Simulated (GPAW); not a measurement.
# Cost against accuracy in the optics of HfMoC2

Settings are changed, step by step, from a base run on HfMoC2.

Program: GPAW 26.7.0. Level of theory: DFT, revPBE, plane-wave PAW (GPAW data sets), scalar-relativistic, RPA, optical limit. Results are calculated unless marked as measured.

## (1) Starting point

The structure is tetragonal, space group P4/mmm (No. 123). Conventional cell: a = 3.191 Å, b = 3.191 Å, c = 4.485 Å, α = 90.00°, β = 90.00°, γ = 90.00°. Hf has 6 C at 2.24 to 2.26 Å nearest. Mo has 6 C at 2.24 to 2.26 Å nearest. C has 2 Mo at 2.24 Å and 4 Hf at 2.26 Å nearest. Nearest to C lie 2 Hf at 2.24 Å and 4 Mo at 2.26 Å. Farther neighbours are not listed.

## (2) Ground state

First the ground state: is it a metal or has it a gap?

This step: DFT, revPBE, plane-wave PAW (GPAW data sets), scalar-relativistic, ground state (GPAW 26.7.0).

File gs.py:

```python
from ase import Atoms
from ase.dft.bandgap import bandgap
from gpaw import GPAW, PW, FermiDirac

atoms = Atoms(['Hf', 'Mo', 'C', 'C'],
              cell=[[3.191423000000, 0.000000000000, 0.000000000000],
                    [0.000000000000, 3.191423000000, 0.000000000000],
                    [0.000000000000, 0.000000000000, 4.485164000000]],
              scaled_positions=[[0.000000000000, 0.000000000000, 0.000000000000],
                                [0.500000000000, 0.500000000000, 0.500000000000],
                                [0.500000000000, 0.500000000000, 0.000000000000],
                                [0.000000000000, 0.000000000000, 0.500000000000]],
              pbc=[True, True, True])
atoms.calc = GPAW(mode=PW(450), xc='revPBE', kpts={'size': (7, 7, 5), 'gamma': True},
                  occupations=FermiDirac(0.05), maxiter=150, txt='gs.txt')
print('energy (eV)', atoms.get_potential_energy())
print('Fermi level (eV)', atoms.calc.get_fermi_level())
print('valence electrons', atoms.calc.get_number_of_electrons())
print('gap (eV)', bandgap(atoms.calc, output=None)[0])
print('direct gap (eV)', bandgap(atoms.calc, direct=True, output=None)[0])
atoms.calc.write('gs.gpw')
```

The run is started by

```console
> OMP_NUM_THREADS=1 python gs.py
```

Numbers of over 12 decimals in the logs are rounded to 6 here.

Output:

```text
__  _  _
 | _ |_)|_||  |
 |__||  | ||/\| - 26.7.0

Versions:
  Python: 3.12.14
  ASE:    3.29.0
  Numpy:  2.5.5
  Scipy:  1.18.1
  Libxc:  7.0.0

Input parameters:
  mode=PW(ecut=450.000000),
  kpts=MonkhorstPack(size=(7, 7, 5), gamma=True),
  maxiter=150,
  occupations=Occupations(name='fermi-dirac', width=0.05, fixmagmom=False),
  xc=XC(name='revPBE')

Diagonalizing LCAO Hamiltonian
Converting LCAO to pw mode
[...]
|          0 |       -49.283 |     2.000 |
|        ... |               |           |
|         10 |         8.851 |     2.000 |
|         11 |         9.086 |     2.000 |
[...]
|         23 |        17.437 |     0.000 |
|         24 |        17.437 |     0.000 |

No gap
No difference between direct/indirect transitions

--- standard output ---
energy (eV) -36.920267
Fermi level (eV) 12.787997
valence electrons 34.0
gap (eV) 0.0
direct gap (eV) 0.0
[key lines of the parts left out:]
Converged in 11 steps
Free energy:     -36.927955
dipole moment: (-17.880604, -17.880604, -25.122548)  # |e|*Ang
```

Run time: 16 s. Hardware: 1 thread of Intel Xeon Platinum 8259CL at 2.50GHz (Skylake/Cascade Lake), shared host; peak memory 0.16 GiB.

This step gave:

```
energy       : -36.92 eV
Fermi energy : 12.79 eV
electrons    : 34
```

There are states at the Fermi level within the smearing, so the occupations stay smeared and the carriers get a Drude term.

## (3) Bands for the response

The response needs many more empty bands than the density does.

This step: DFT, revPBE, plane-wave PAW (GPAW data sets), scalar-relativistic, bands at fixed density (GPAW 26.7.0).

File nscf.py:

```python
from ase.dft.bandgap import bandgap
from gpaw import GPAW, FermiDirac

calc = GPAW('gs.gpw').fixed_density(kpts={'size': (10, 10, 8), 'gamma': True}, nbands=47, convergence={'bands': 41},
                                    occupations=FermiDirac(0.05), txt='nscf.txt')
print('gap (eV)', bandgap(calc, output=None)[0])
print('direct gap (eV)', bandgap(calc, direct=True, output=None)[0])
print('top band over the Fermi level (eV)', min(calc.get_eigenvalues(kpt=k)[40] for k in range(len(calc.get_ibz_k_points()))) - calc.get_fermi_level())
calc.write('full.gpw', mode='all')
```

The run is started by

```console
> OMP_NUM_THREADS=1 python nscf.py
```

Output:

```text
Diagonalizing LCAO Hamiltonian
Converting LCAO to pw mode
convergence criteria:
- Maximum integral of absolute [eigenst]ate change: 4e-08 eV^2 / valence electron
maximum number of iterations: 150

SCF iterations
|iter     |      energy | eigst |  dens |
|iter:   1||             | +2.76 |       |
|iter:   2||             | +1.71 |       |
|iter:   3||             | +0.70 |       |
[...]
|iter:  12||             | -6.53 |       |
|iter:  13||             | -7.22 |       |
|iter:  14||             | -7.70c|       |
SCF steps: 14
  __  _  _
 | _ |_)|_||  |
 |__||  | ||/\| - 26.7.0

Versions:
  Python: 3.12.14
  ASE:    3.29.0
  Numpy:  2.5.5
  Scipy:  1.18.1
  Libxc:  7.0.0

Input parameters:
  mode=PW(ecut=450.000000),
  convergence={'bands': 41},
  gpts=array([16, 16, 24]),
  kpts=MonkhorstPack(size=(10, 10, 8), gamma=True),
  maxiter=150,
  nbands=47,
  occupations=Occupations(name='fermi-dirac', width=0.05, fixmagmom=False),
  parallel={},
  xc=XC(name='revPBE')

--- standard output ---
gap (eV) 0.0
direct gap (eV) 0.0
top band over the Fermi level (eV) 24.597427
```

The job ended after 93 s (1 thread; peak memory 0.27 GiB).

## (4) Dielectric function, RPA

Transitions between filled and empty bands, summed over the zone, give the optical response, so mesh, band count and broadening shape it.

The induced potential is part of this response.

This step: DFT, revPBE, plane-wave PAW (GPAW data sets), scalar-relativistic, RPA, optical limit (GPAW 26.7.0).

File df.py:

```python
from gpaw.response.df import DielectricFunction

df = DielectricFunction('full.gpw', frequencies={'type': 'nonlinear', 'domega0': 0.03, 'omega2': 8},
                        ecut=30,
                        eta=0.1,
                        nbands=41,
                        rate=0.2,
                        txt='df.txt')
for direction in ['x', 'z']:
    df.get_dielectric_function(xc='RPA', direction=direction, filename=f'df_{direction}.csv')
```

The run is started by

```console
> OMP_NUM_THREADS=1 python df.py
```

Output:

```text
Using integrator: PointIntegrator
NonLinearFrequencyDescriptor(from 0.000 to 90.926 eV, 532 points)
Nonperiodic BCs:  [False False False]
Using integrator: PointIntegrator
NonLinearFrequencyDescriptor(from 0.000 to 90.926 eV, 532 points)
Nonperiodic BCs:  [False False False]
Using integrator: PointIntegrator

Calculating chi0 body with:
    Ground state adapter containing:
    Number of spins: 1
    Number of kpoints: 800
    Number of irreducible kpoints: 105
    Number of completely occupied states: 16
    Number of partially occupied states: 22

[...]
Integral kind: spectral function wings

Calculating drude chi0 with:
    Number of frequency points:532
    Plasma frequency decay rate: 0.2 eV

    Ground state adapter containing:
    Number of spins: 1
    Number of kpoints: 800
    Number of irreducible kpoints: 105
    Number of completely occupied states: 16
    Number of partially occupied states: 22

Symmetries of q_c:
    Direct symmetries (Uq -> q): 16
    Indirect symmetries (TUq -> q): 0
In total 16 allowed symmetries.

105 groups of equivalent kpoints. 86.875% reduction.

Integral kind: intraband
Plasma frequency:
[[5.69-0.j 0.  +0.j 0.  +0.j]
 [0.  +0.j 5.69-0.j 0.  +0.j]
 [0.  +0.j 0.  +0.j 5.13-0.j]]
```

It took 21 s on 1 thread; peak memory 0.3 GiB.

The Im ε has structure finer than the step of the table below, so its rows give means over 1 eV, whole bins alone (the curve runs from 0.619 to 24.5 eV). Peaks (eV: height): E ∥ x 1.7: 22.5, 4.4: 13.0; E ∥ z 1.7: 11.9, 2.8: 17.7, 3.6: 15.3, 4.3: 14.5, 5.0: 12.5, 8.1: 9.53, 11.3: 6.20.

Sum at mesh points, not converged in k. The Im ε by photon energy; means over each step:

| photon energy (eV) | E ∥ x | E ∥ z |
| --- | --- | --- |
| 2 | 16.8 | 10.5 |
| 3 | 9.30 | 13.6 |
| 4 | 10.8 | 12.9 |
| 5 | 10.3 | 10.2 |
| 6 | 8.59 | 6.22 |
| 7 | 6.70 | 5.73 |
| 8 | 6.62 | 7.35 |
| 9 | 4.70 | 4.26 |
| 10 | 3.83 | 2.89 |
| 11 | 3.75 | 4.07 |
| 12 | 3.67 | 4.49 |
| 13 | 2.68 | 2.57 |
| 14 | 1.89 | 1.78 |
| 15 | 1.57 | 1.42 |
| 16 | 1.13 | 1.17 |
| 17 | 1.18 | 1.17 |
| 18 | 1.25 | 1.10 |
| 19 | 1.04 | 1.06 |
| 20 | 0.901 | 0.911 |
| 21 | 0.712 | 0.813 |
| 22 | 0.484 | 0.653 |
| 23 | 0.456 | 0.499 |
| 24 | 0.544 | 0.513 |

## (5) Broadening, 0.02 eV

Only the lines' width or shape changes, not the transitions.

File df.py:

```python
from gpaw.response.df import DielectricFunction

df = DielectricFunction('full.gpw', frequencies={'type': 'nonlinear', 'domega0': 0.03, 'omega2': 8},
                        ecut=30,
                        eta=0.02,
                        nbands=41,
                        rate=0.2,
                        txt='df.txt')
for direction in ['x']:
    df.get_dielectric_function(xc='RPA', direction=direction, filename=f'df_{direction}.csv')
```

The run is started by

```console
> OMP_NUM_THREADS=1 python df.py
```

Output:

```text
Using integrator: PointIntegrator
NonLinearFrequencyDescriptor(from 0.000 to 90.926 eV, 532 points)
Nonperiodic BCs:  [False False False]
Using integrator: PointIntegrator
NonLinearFrequencyDescriptor(from 0.000 to 90.926 eV, 532 points)
Nonperiodic BCs:  [False False False]
Using integrator: PointIntegrator

Calculating chi0 body with:
    Ground state adapter containing:
    Number of spins: 1
    Number of kpoints: 800
    Number of irreducible kpoints: 105
    Number of completely occupied states: 16
    Number of partially occupied states: 22

[...]
Integral kind: spectral function wings

Calculating drude chi0 with:
    Number of frequency points:532
    Plasma frequency decay rate: 0.2 eV

    Ground state adapter containing:
    Number of spins: 1
    Number of kpoints: 800
    Number of irreducible kpoints: 105
    Number of completely occupied states: 16
    Number of partially occupied states: 22

Symmetries of q_c:
    Direct symmetries (Uq -> q): 16
    Indirect symmetries (TUq -> q): 0
In total 16 allowed symmetries.

105 groups of equivalent kpoints. 86.875% reduction.

Integral kind: intraband
Plasma frequency:
[[5.69-0.j 0.  +0.j 0.  +0.j]
 [0.  +0.j 5.69-0.j 0.  +0.j]
 [0.  +0.j 0.  +0.j 5.13-0.j]]
```

Run time: 22 s. Hardware: 1 thread; peak memory 0.3 GiB.

The Im ε has structure finer than the step of the table below, so its rows give means over 1 eV, whole bins alone (the curve runs from 0.619 to 24.5 eV). Peaks (eV: height): base run 1.7: 22.5, 4.4: 13.0; broadening, 0.02 eV 0.9: 64.0, 1.2: 35.6, 1.7: 36.0, 2.6: 20.3, 4.3: 17.4.

The runs together. Table of Im ε by photon energy; means over each step:

| photon energy (eV) | base run | broadening, 0.02 eV |
| --- | --- | --- |
| 2 | 16.8 | 17.5 |
| 3 | 9.30 | 9.06 |
| 4 | 10.8 | 11.3 |
| 5 | 10.3 | 10.4 |
| 6 | 8.59 | 8.76 |
| 7 | 6.70 | 6.61 |
| 8 | 6.62 | 6.81 |
| 9 | 4.70 | 4.59 |
| 10 | 3.83 | 3.81 |
| 11 | 3.75 | 3.72 |
| 12 | 3.67 | 3.77 |
| 13 | 2.68 | 2.68 |
| 14 | 1.89 | 1.87 |
| 15 | 1.57 | 1.57 |
| 16 | 1.13 | 1.09 |
| 17 | 1.18 | 1.16 |
| 18 | 1.25 | 1.26 |
| 19 | 1.04 | 1.03 |
| 20 | 0.901 | 0.897 |
| 21 | 0.712 | 0.708 |
| 22 | 0.484 | 0.467 |
| 23 | 0.456 | 0.441 |
| 24 | 0.544 | 0.550 |

## (6) Another setting tried

In this try the input is made faulty on purpose, to show what that does.

Changes to df.py since step 5:

```diff
@@ -4,3 +4,3 @@
                         ecut=30,
-                        eta=0.02,
+                        eta=2.0,
                         nbands=41,
```

The run is started by

```console
> OMP_NUM_THREADS=1 python df.py
```

Output:

```text
Using integrator: PointIntegrator
NonLinearFrequencyDescriptor(from 0.000 to 90.926 eV, 532 points)
Nonperiodic BCs:  [False False False]
Using integrator: PointIntegrator
NonLinearFrequencyDescriptor(from 0.000 to 90.926 eV, 532 points)
Nonperiodic BCs:  [False False False]
Using integrator: PointIntegrator

Calculating chi0 body with:
    Ground state adapter containing:
    Number of spins: 1
    Number of kpoints: 800
    Number of irreducible kpoints: 105
    Number of completely occupied states: 16
    Number of partially occupied states: 22

    Linear response parametrization:
    q_c: [0.0, 0.0, 0.0]
    Number of frequency points: 532
    Planewave cutoff: 30.0
    Number of bands: 41
    Number of planewaves: 21
    Broadening (eta): 2.0

Integrating chi0 body.

Symmetries of q_c:
    Direct symmetries (Uq -> q): 16
    Indirect symmetries (TUq -> q): 0
In total 16 allowed symmetries.

105 groups of equivalent kpoints. 86.875% reduction.

Integral kind: spectral function

Calculating chi0 optical extensions with:
    Ground state adapter containing:
    Number of spins: 1
    Number of kpoints: 800
    Number of irreducible kpoints: 105
    Number of completely occupied states: 16
    Number of partially occupied states: 22

    Linear response parametrization:
    Number of frequency points: 532
    Planewave cutoff: 30.0
    Number of bands: 41
    Number of planewaves: 21
    Broadening (eta): 2.0
Integrating chi0 head and wings.

Symmetries of q_c:
    Direct symmetries (Uq -> q): 16
    Indirect symmetries (TUq -> q): 0
In total 16 allowed symmetries.

105 groups of equivalent kpoints. 86.875% reduction.

Integral kind: spectral function wings

Calculating drude chi0 with:
    Number of frequency points:532
    Plasma frequency decay rate: 0.2 eV

    Ground state adapter containing:
    Number of spins: 1
    Number of kpoints: 800
    Number of irreducible kpoints: 105
    Number of completely occupied states: 16
    Number of partially occupied states: 22

Symmetries of q_c:
    Direct symmetries (Uq -> q): 16
    Indirect symmetries (TUq -> q): 0
In total 16 allowed symmetries.

105 groups of equivalent kpoints. 86.875% reduction.

Integral kind: intraband
Plasma frequency:
[[5.69-0.j 0.  +0.j 0.  +0.j]
 [0.  +0.j 5.69-0.j 0.  +0.j]
 [0.  +0.j 0.  +0.j 5.13-0.j]]
```

The job ended after 23 s (1 thread; peak memory 0.29 GiB).

The run finished. A setting was moved off its sound value on purpose, so it serves as a test and not as the result.

The fault put into the input: a broadening of electronvolts.

The base run's input doesn't have this fault.

The runs together. Im ε against photon energy; read off at these points:

| photon energy (eV) | sound run | this run |
| --- | --- | --- |
| 1.0 | 35.8 | 16.3 |
| 1.7 | 22.5 | 8.48 |
| 2.0 | 15.4 | 7.86 |
| 3.0 | 8.20 | 7.21 |
| 4.0 | 10.1 | 7.00 |
| 4.4 | 12.7 | 6.93 |
| 5.0 | 9.74 | 6.77 |
| 6.0 | 8.23 | 6.28 |
| 7.0 | 7.89 | 5.67 |
| 8.0 | 6.16 | 5.06 |
| 9.0 | 4.48 | 4.43 |
| 10.0 | 3.50 | 3.87 |
| 11.0 | 4.24 | 3.43 |
| 12.0 | 3.50 | 3.02 |
| 13.0 | 2.81 | 2.58 |
| 14.0 | 1.88 | 2.17 |
| 15.0 | 1.61 | 1.83 |
| 16.0 | 1.05 | 1.57 |
| 17.0 | 1.21 | 1.39 |
| 18.0 | 1.23 | 1.25 |
| 19.0 | 0.989 | 1.11 |
| 20.0 | 0.903 | 0.976 |
| 21.0 | 0.737 | 0.844 |
| 22.0 | 0.471 | 0.730 |
| 23.0 | 0.478 | 0.647 |
| 24.0 | 0.526 | 0.583 |

(Continued in part 2 of 2.)

[Machine, clock and banner lines and Python warnings are left out of the logs.]

[Logs are printed without paths, hosts, clocks, repeated set-up lines and the standing remarks that a program may print on its own settings, such as how far it seeks lower states.]

[Hosts, paths, dates, database ids (printed as entryN), source tags and the programs' standing remarks are cut or masked in the printed files.]
